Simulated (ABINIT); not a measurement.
Planning a run of ABINIT 10.8.3 on SnS2 (P6_3mc). The input:

```
acell 3*1.0 Angstrom
rprim 
  3.675846880480 -0.000000000020 0.000000000000
  -1.837923440222 3.183376778928 0.000000000000
  0.000000000000 0.000000000000 12.338948620000
ntypat 2
znucl 50 16
natom 6
typat 1 1 2 2 2 2
xred 
  0.333333333333 0.666666666667 0.625000000000
  0.666666666667 0.333333333333 0.125000000000
  0.666666666667 0.333333333333 0.743404120000
  0.333333333333 0.666666666667 0.243404120000
  0.000000000000 0.000000000000 0.006587810000
  0.000000000000 0.000000000000 0.506587810000
pp_dirpath "pseudos"
pseudos "Sn.upf, S.upf"
ecut 38
ngkpt 3 3 1
nshiftk 1
shiftk 0 0 0
kptopt 1
chksymbreak 0
iscf -2
irdden 1
istwfk *1
nband 254
nbdbuf 22
tolwfr 1e-09
nstep 60
prtvol 0
indata_prefix "in"
outdata_prefix "out"
tmpdata_prefix "tmp"
```

```sh
OMP_NUM_THREADS=1 mpirun -n 3 abinit run.abi > log
```

Estimate wall time and host memory on 3 MPI ranks of Arm Neoverse V1, shared host.

It took 2.5 min; on shared hardware allow 74 s to 4.9 min. Peak host memory was 0.42 GiB.

[Paths, hosts, dates, memory and timing lines, banners, echoed tables and standing remarks are left out of the program output.]

[Logs are printed without paths, hosts, clocks, repeated set-up lines and the standing remarks that a program may print on its own settings, such as how far it seeks lower states.]

[Runs of the session that timed out or met a known fault of the program may be left out.]

[Hosts, paths, dates, database ids (printed as entryN), source tags and the programs' standing remarks are cut or masked in the printed files.]

[G0W0 gaps are taken among the corrected bands and points alone; a level outside them can change the order at an edge.]

[Where the unnamed code stands beside ABINIT at settings called matched, ABINIT's density can come from a denser mesh and the files from another edition; pairs whose starting gaps differed by over 0.03 eV were left out, so agreement reads better than it is.]
